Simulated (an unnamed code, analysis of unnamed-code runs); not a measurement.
## A defect in a sheet: C_Se in monolayer Bi2Se3

We look for the structure, spin, formation energy and gap states of neutral C_Se in monolayer Bi2Se3. Model: a cell of 45 host atoms with 1 Se taken out and 1 C put in.

Program: the unnamed code. Level of theory: plane-wave PAW DFT, LDA; supercells relaxed in a periodic cell with vacuum, the primitive cell and the final single points with the Coulomb interaction cut along the normal. Results are calculated unless marked as measured.

Most raw output is cut from this account.

## 1. The structure

The cell holds 45 atoms: 18 Bi, 26 Se and 1 C. Its edges and angles: a = 12.233 Å, b = 12.233 Å, c = 41.000 Å, α = 90.0°, β = 90.0°, γ = 120.0°. It derives from Bi2Se3 (Bi2Se3 monolayer (from R-3m)), repeated 3×3×1. Vacuum lies along c. Nearest the centre at fractional (0.556, 0.444, 0.585): C25 at 0.00 Å, Bi36 at 2.82 Å, Bi16 at 2.82 Å, Bi21 at 2.82 Å, Se40 at 4.08 Å, Se20 at 4.08 Å, Se45 at 4.08 Å, Se5 at 4.08 Å.

Structure file:

```xyz
45
Lattice="12.2331 0.0000 0.0000 -6.1166 10.5942 0.0000 0.0000 0.0000 41.0000" Properties=species:S:1:pos:R:3
Bi    0.0000    2.3543   22.4109
Bi    2.0389    1.1771   18.5891
Se    2.0389    3.5314   20.5000
Se    0.0000    2.3543   17.0343
Se    2.0389    1.1771   23.9657
Bi   -2.0389    5.8857   22.4109
Bi    0.0000    4.7085   18.5891
Se    0.0000    7.0628   20.5000
Se   -2.0389    5.8857   17.0343
Se    0.0000    4.7085   23.9657
Bi   -4.0777    9.4170   22.4109
Bi   -2.0389    8.2399   18.5891
Se   -2.0389   10.5942   20.5000
Se   -4.0777    9.4170   17.0343
Se   -2.0389    8.2399   23.9657
Bi    4.0777    2.3543   22.4109
Bi    6.1166    1.1771   18.5891
Se    6.1166    3.5314   20.5000
Se    4.0777    2.3543   17.0343
Se    6.1166    1.1771   23.9657
Bi    2.0389    5.8857   22.4109
Bi    4.0777    4.7085   18.5891
Se    4.0777    7.0628   20.5000
Se    2.0389    5.8857   17.0343
C     4.0777    4.7085   23.9657
Bi    0.0000    9.4170   22.4109
Bi    2.0389    8.2399   18.5891
Se    2.0389   10.5942   20.5000
Se    0.0000    9.4170   17.0343
Se    2.0389    8.2399   23.9657
Bi    8.1554    2.3543   22.4109
Bi   10.1943    1.1771   18.5891
Se   10.1943    3.5314   20.5000
Se    8.1554    2.3543   17.0343
Se   10.1943    1.1771   23.9657
Bi    6.1166    5.8857   22.4109
Bi    8.1554    4.7085   18.5891
Se    8.1554    7.0628   20.5000
Se    6.1166    5.8857   17.0343
Se    8.1554    4.7085   23.9657
Bi    4.0777    9.4170   22.4109
Bi    6.1166    8.2399   18.5891
Se    6.1166   10.5942   20.5000
Se    4.0777    9.4170   17.0343
Se    6.1166    8.2399   23.9657
```

The cell's shortest repeat is 12.2 Å.

## 2. The perfect sheet

One layer is cut from the bulk crystal and relaxed, atoms and in-plane cell, with the Coulomb interaction cut along the normal so that the layer doesn't feel its images.

cell/input.yaml reads:

```yaml
crystal:
  lattice:
    - [4.143, 0.0, 0.0]
    - [-2.0715, 3.587943, 0.0]
    - [0.0, 0.0, 30.966184]
  atoms:
    - { symbol: Bi, position: [0.3333333, 0.6666667, 0.5623898] }
    - { symbol: Bi, position: [0.6666667, 0.3333333, 0.4376102] }
    - { symbol: Se, position: [1.0, 1.0, 0.5] }
    - { symbol: Se, position: [0.3333333, 0.6666667, 0.3875195] }
    - { symbol: Se, position: [0.6666667, 0.3333333, 0.6124805] }
  periodic: [true, true, false]
basis:
  ecutwfc: 420
  xc_grid: 2
hamiltonian:
  xc: lda
  pseudopotentials: { kind: paw, paw: { folder: soft_1 }, xc_functional: pbe }
kpoints:
  mp_grid: { grid: [9, 9, 1] }
scf:
  occupations: { method: fermi_dirac, width: 0.02 }
  max_iter: 100
relax:
  f_tol: 0.005
  max_steps: 60
  cell: {}
output:
  forces: true
checkpoint:
  write: "../cell.run"
  compress: false
  write_wavefunctions: false
  write_every: 100000
```

Run with:

```bash
$ dft run input.yaml --threads 32 --pin off --max-ram 84787MiB --backend cuda --events-out ev --progress --plain --runs-dir out --max-vram 78GiB
```

It took 3.1 s on 1 × NVIDIA GB200 with 32 threads of Arm Neoverse V2, shared host; peak memory 1.1 GiB.

The in-plane vectors went from 4.143 and 4.143 Å, as in the bulk, to 4.078 and 4.078 Å; the layer is 6.93 Å thick between its outer atoms.

## 3. Does the sheet stay flat and symmetric?

The defect-free supercell is relaxed from atoms displaced by 0.08 Å at random. A buckling or a charge-density wave of the sheet itself would otherwise be counted to the defect.

pristine.relax/input.yaml reads:

```yaml
crystal:
  lattice:
    - [12.2331047498, 0.0, 0.0]
    - [-6.1165523749, 10.5941794805, 0.0]
    - [0.0, 0.0, 19.0]
  atoms:
    - { symbol: Bi, position: [0.1111111111, 0.2222222222, 0.6005715718] }
    - { symbol: Bi, position: [0.2222222222, 0.1111111111, 0.3994284282] }
    - { symbol: Se, position: [0.3333333333, 0.3333333333, 0.5] }
    - { symbol: Se, position: [0.1111111111, 0.2222222222, 0.3175933648] }
[... 35 atom lines left out ...]
    - { symbol: Se, position: [0.8888888889, 0.4444444444, 0.6824066352] }
    - { symbol: Bi, position: [0.7777777778, 0.8888888889, 0.6005715718] }
    - { symbol: Bi, position: [0.8888888889, 0.7777777778, 0.3994284282] }
    - { symbol: Se, position: [1.0, 1.0, 0.5] }
    - { symbol: Se, position: [0.7777777778, 0.8888888889, 0.3175933648] }
    - { symbol: Se, position: [0.8888888889, 0.7777777778, 0.6824066352] }
basis:
  ecutwfc: 420
  xc_grid: 2
hamiltonian:
  xc: lda
  pseudopotentials: { kind: paw, paw: { folder: soft_1 }, xc_functional: pbe }
kpoints:
  mp_grid: { grid: [2, 2, 1] }
scf:
  occupations: { method: fermi_dirac, width: 0.01 }
  max_iter: 100
output:
  forces: true
relax:
  f_tol: 0.015
  max_steps: 100
  random_displacement: { amplitude: 0.08, seed: 1327 }
```

Elapsed: 7.7 s, on 1 × NVIDIA GB200 with 32 threads; peak memory 1.5 GiB; 26 s of CPU time.

At a 2×2×1 Γ-centred mesh the symmetric supercell lies within 1 meV an atom of the primitive cell's dense mesh.

It returns to the energy of the symmetric cell, so the symmetric sheet is kept as the host.

## 4. Band edges against the vacuum level

With the interaction cut along the normal, the potential far from the sheet is the zero of energy, so band edges and defect states of different cells share one scale, as long as a cell has no dipole along the normal.

host/input.yaml reads:

```yaml
crystal:
  lattice:
    - [4.0777015833, 0.0, 0.0]
    - [-2.0388507916, 3.5313931602, 0.0]
    - [0.0, 0.0, 41.0]
  atoms:
    - { symbol: Bi, position: [0.3333333333, 0.6666666667, 0.5466063382] }
    - { symbol: Bi, position: [0.6666666667, 0.3333333333, 0.4533936618] }
    - { symbol: Se, position: [1.0, 1.0, 0.5] }
    - { symbol: Se, position: [0.3333333333, 0.6666666667, 0.4154700959] }
    - { symbol: Se, position: [0.6666666667, 0.3333333333, 0.5845299041] }
  periodic: [true, true, false]
basis:
  ecutwfc: 420
  xc_grid: 2
hamiltonian:
  xc: lda
  pseudopotentials: { kind: paw, paw: { folder: soft_1 }, xc_functional: pbe }
kpoints:
  mp_grid: { grid: [6, 6, 1] }
  band_path: { path: [VBM, CBM], npoints: 1 }
scf:
  occupations: { method: fixed }
  max_iter: 100
output:
  forces: true
  eigenvalues: true
  write_potential: true
  volumetric_format: npy
```

It took 3.2 s on 1 × NVIDIA GB200 with 32 threads; peak memory 1.3 GiB.

No search for the edges ended, so they are those of this mesh alone, and the true gap can be smaller. The valence top lies 6.17 eV and the conduction bottom 5.29 eV below the vacuum level: a gap of 0.88 eV.

## 5. Relaxing the neutral defect

Atoms start from random displacements, so no symmetry is imposed. The relaxation runs in a plain periodic cell, 21 Å high against 41 Å with the cut-off, with 14 Å between the perfect sheet and its image; that is cheaper, but a defect with a dipole feels the field of its images there. Several total moments are run in turn (0 without spin polarisation, the others held), because an open shell can settle in more than one spin state.

q0_M2.relax_smeared/input.yaml reads:

```yaml
crystal:
  lattice:
    - [12.23310475, 0.0, 0.0]
    - [-6.11655237, 10.59417948, 0.0]
    - [0.0, 0.0, 21.0]
  atoms:
    - { symbol: Bi, position: [0.11111111, 0.22222222, 0.59099333] }
    - { symbol: Bi, position: [0.22222222, 0.11111111, 0.40900667] }
    - { symbol: Se, position: [0.33333333, 0.33333333, 0.5] }
    - { symbol: Se, position: [0.11111111, 0.22222222, 0.33496543] }
    - { symbol: Se, position: [0.22222222, 0.11111111, 0.66503457] }
    - { symbol: Bi, position: [0.11111111, 0.55555556, 0.59099333] }
    - { symbol: Bi, position: [0.22222222, 0.44444444, 0.40900667] }
    - { symbol: Se, position: [0.33333333, 0.66666667, 0.5] }
[... 33 atom lines left out ...]
    - { symbol: Bi, position: [0.88888889, 0.77777778, 0.40900667] }
    - { symbol: Se, position: [1.0, 1.0, 0.5] }
    - { symbol: Se, position: [0.77777778, 0.88888889, 0.33496543] }
    - { symbol: Se, position: [0.88888889, 0.77777778, 0.66503457] }
basis:
  ecutwfc: 420
  xc_grid: 2
hamiltonian:
  xc: lda
  pseudopotentials: { kind: paw, paw: { folder: soft_1 }, xc_functional: pbe }
kpoints:
  mp_grid: { grid: [2, 2, 1] }
magnetization:
  spin_polarized: true
  initial_magnetization: 2
  spin_locking: { lock_magnetization: hard }
scf:
  occupations: { method: fermi_dirac, width: 0.01 }
  max_iter: 100
output:
  forces: true
relax:
  f_tol: 0.02
  max_steps: 80
  random_displacement: { amplitude: 0.05, seed: 1278 }
```

Run time: 38 s. Hardware: 1 × NVIDIA GB200 with 32 threads; peak memory 2 GiB.

In the next tables energies count from the displaced start, and moves from the positions in the input.

Step by step:

```
step  energy less that of the first step (eV)  largest force component (eV/Å)
   1                                   0.0000                          2.2710
   2                                  -0.8411                          1.9642
   3                                  -1.4091                          1.2724
   4                                  -1.6638                          0.3818
   5                                  -1.7126                          0.0968
   6                                  -1.7212                          0.0477
   7                                  -1.7232                          0.0251
   8                                  -1.7236                          0.0088
```

The atoms that moved most (Å, from the sites as typed, ahead of the random displacement, the mean shift of all atoms taken out):

```
atom      dx      dy      dz  length
 C25   0.002   0.003  -0.811   0.811
Bi16   0.002   0.143   0.057   0.154
Bi21   0.124  -0.067   0.056   0.152
Bi36  -0.120  -0.067   0.056   0.149
Bi12   0.000  -0.001   0.083   0.083
 Se5  -0.003   0.037   0.017   0.041
Se20   0.003   0.036   0.018   0.040
Se10   0.031  -0.019   0.017   0.040
```

The atoms nearest to the centre after the run:

```
atom  distance (Å)
 C25         0.813
Bi21         2.675
Bi36         2.675
Bi16         2.675
Se45         4.046
Se40         4.046
Se30         4.047
Se10         4.049
Se20         4.050
 Se5         4.051
```

All neutral relaxations:

```
moment (μB)  filling        outcome  structures computed  largest displacement from the input (Å)  added thickness (Å)   time
          0    fixed  not converged                    -                                        -                    -  7.2 s
          0  smeared      converged                    7                                     0.64                 0.01   11 s
          2  smeared      converged                    8                                     0.81                 0.01   38 s
```

With the common shift of the atoms taken out, the largest displacement is 0.81 Å, and the sheet with its defect is 0.01 Å thicker than the perfect one.

## 6. Energies and states on the vacuum scale

Single points with the cut-off give energies without the images along the normal, and levels against the vacuum; the images in the plane remain.

The cell differs from the one that the last finished run ended in (c 21.000 → 41.000 Å).

q0_M2.point.lda/input.yaml reads:

```yaml
crystal:
  lattice:
    - [12.23310475, 0.0, 0.0]
    - [-6.11655237, 10.59417948, 0.0]
    - [0.0, 0.0, 41.0]
  atoms:
    - { symbol: Bi, position: [0.11118652, 0.22213624, 0.54680533] }
    - { symbol: Bi, position: [0.22133357, 0.11010877, 0.45374385] }
[... 13 atom lines left out ...]
    - { symbol: Bi, position: [0.4510495, 0.23543785, 0.54791549] }
[... 4 atom lines left out ...]
    - { symbol: Bi, position: [0.45111127, 0.54893609, 0.54791215] }
[... 3 atom lines left out ...]
    - { symbol: C, position: [0.55556777, 0.44442326, 0.56468915] }
[... 10 atom lines left out ...]
    - { symbol: Bi, position: [0.76448342, 0.54893093, 0.5479024] }
[... 3 atom lines left out ...]
    - { symbol: Se, position: [0.8852469, 0.44231656, 0.58486693] }
[... 4 atom lines left out ...]
    - { symbol: Se, position: [0.88532866, 0.77610886, 0.58487573] }
  periodic: [true, true, false]
basis:
  ecutwfc: 420
  xc_grid: 2
hamiltonian:
  xc: lda
  pseudopotentials: { kind: paw, paw: { folder: soft_1 }, xc_functional: pbe }
kpoints:
  mp_grid: { grid: [2, 2, 1] }
magnetization:
  spin_polarized: true
  initial_magnetization: 2
  spin_locking: { lock_magnetization: hard }
scf:
  occupations: { method: fermi_dirac, width: 0.01 }
  max_iter: 100
output:
  forces: true
  eigenvalues: true
  eigenstates: { localisation: true }
  populations: true
  band_densities: [{ bands: [v1, v1] }, { bands: [c1, c1] }]
  write_density: true
  write_potential: true
  volumetric_format: npy
checkpoint:
  write: "../q0_M2.point.lda.run"
  compress: false
  write_wavefunctions: false
  write_every: 100000
```

Run time: 37 s. Hardware: 1 × NVIDIA GB200 with 32 threads; peak memory 9.4 GiB; 9.8 min of CPU time.

With the cut-off the largest force on the relaxed structure is 0.013 eV/Å, so the structure stays at rest.

From eigenstates.tsv, first k-point; energies on the run's zero. The participation number counts the atoms that a state is spread over, of 45; bands count from 0.

```
spin  band  energy (eV)  occupation  participation  largest share on  share
down   339       -6.417        1.00           28.4              Se15   0.08
down   340       -6.395        1.00           28.1              Se35   0.06
down   341       -6.361        1.00           29.5              Se28   0.06
down   342       -6.360        1.00           29.4              Se33   0.06
down   343       -6.007        1.00           15.9               C25   0.17
down   344       -6.003        1.00           15.8               C25   0.17
down   345       -5.638        0.00            8.0               C25   0.33
down   346       -5.005        0.00           17.0               C25   0.20
down   347       -4.477        0.00           31.6              Se39   0.06
down   348       -4.477        0.00           31.6              Se19   0.06
down   349       -4.431        0.00           30.4              Se30   0.05
  up   340       -6.417        1.00           24.1              Se28   0.07
  up   341       -6.375        1.00           29.4              Se28   0.07
  up   342       -6.375        1.00           29.2              Se33   0.06
  up   343       -6.283        1.00           10.5               C25   0.27
  up   344       -6.168        1.00           19.0               C25   0.13
  up   345       -6.167        1.00           19.0               C25   0.13
  up   346       -5.199        0.00           37.8               C25   0.05
  up   347       -4.494        0.00           31.6              Se39   0.06
  up   348       -4.493        0.00           31.6              Se19   0.06
  up   349       -4.443        0.00           30.2              Se44   0.05
  up   350       -4.442        0.00           30.4               Bi6   0.05
```

The largest moments in the atoms' spheres: C25 0.71, Se23 0.04, Se18 0.04, Se3 0.04, Se38 0.04, Se8 0.04 μB.

Formation energy from total energies, with Se (trigonal (grey) selenium) and C (diamond) as references:

```
total moment (μB)  formation energy (eV)
                0                   5.97
                2                   5.87
```

At the limits that the elements set: 5.35 eV (Bi-rich) and 5.87 eV (Se-rich); other compounds of these elements are not counted.

Levels in the gap that spread over about a quarter of the atoms at most (wider ones, and those within about 0.1 eV of an edge, are left out):

```
spin  occupation  above the perfect sheet's valence top (eV)  atoms it spreads over
down        0.00                                        0.53                    8.0
```

## 7. What came out

* valence top of the perfect sheet below vacuum: 6.17 eV
* gap of the perfect sheet (LDA), on this mesh alone: 0.88 eV
* largest displacement, common shift taken out: 0.81 Å
* atoms nearest to the centre: C 0.81, Bi 2.67, Bi 2.67, Bi 2.68, Se 4.05, Se 4.05, Se 4.05, Se 4.05, Se 4.05, Se 4.05 Å
* formation energy, elements as references (LDA): 5.87 eV
* moment of the lowest state among those obtained: 2 μB
* levels over 0.1 eV inside the gap, on about a quarter of the atoms or fewer: 1
* further levels over 0.1 eV inside the gap, spread wider: 2

What this shows: Under LDA the neutral defect costs 5.87 eV against the perfect sheet and the elements' reference phases, lowest with the moment held at 2 μB; the state with 0 μB lies 0.10 eV higher. 1 localised Kohn–Sham level lies inside the gap, counting those on about a quarter of the atoms or fewer and clear of the band edges; the lowest empty one is 0.35 eV below the conduction bottom. 2 more levels lie inside the gap, spread over more atoms. Keep in mind: the images lie 12.2 Å apart in the plane; semilocal functionals make the gap too small and spread bound carriers; Kohn–Sham levels are not transition levels, and excitons, strong in sheets, are left out; spin–orbit coupling, which matters for the heavy atoms here, is left out; a free-standing sheet, no substrate.

[Logs are printed without paths, hosts, clocks, repeated set-up lines and the standing remarks that a program may print on its own settings, such as how far it seeks lower states.]

[Hosts, paths, dates, database ids (printed as entryN), source tags and the programs' standing remarks are cut or masked in the printed files.]

[Maps of the electrostatic potential energy from the unnamed code leave out the sawtooth potential of an applied field or a dipole correction, so their vacuum need not be flat.]
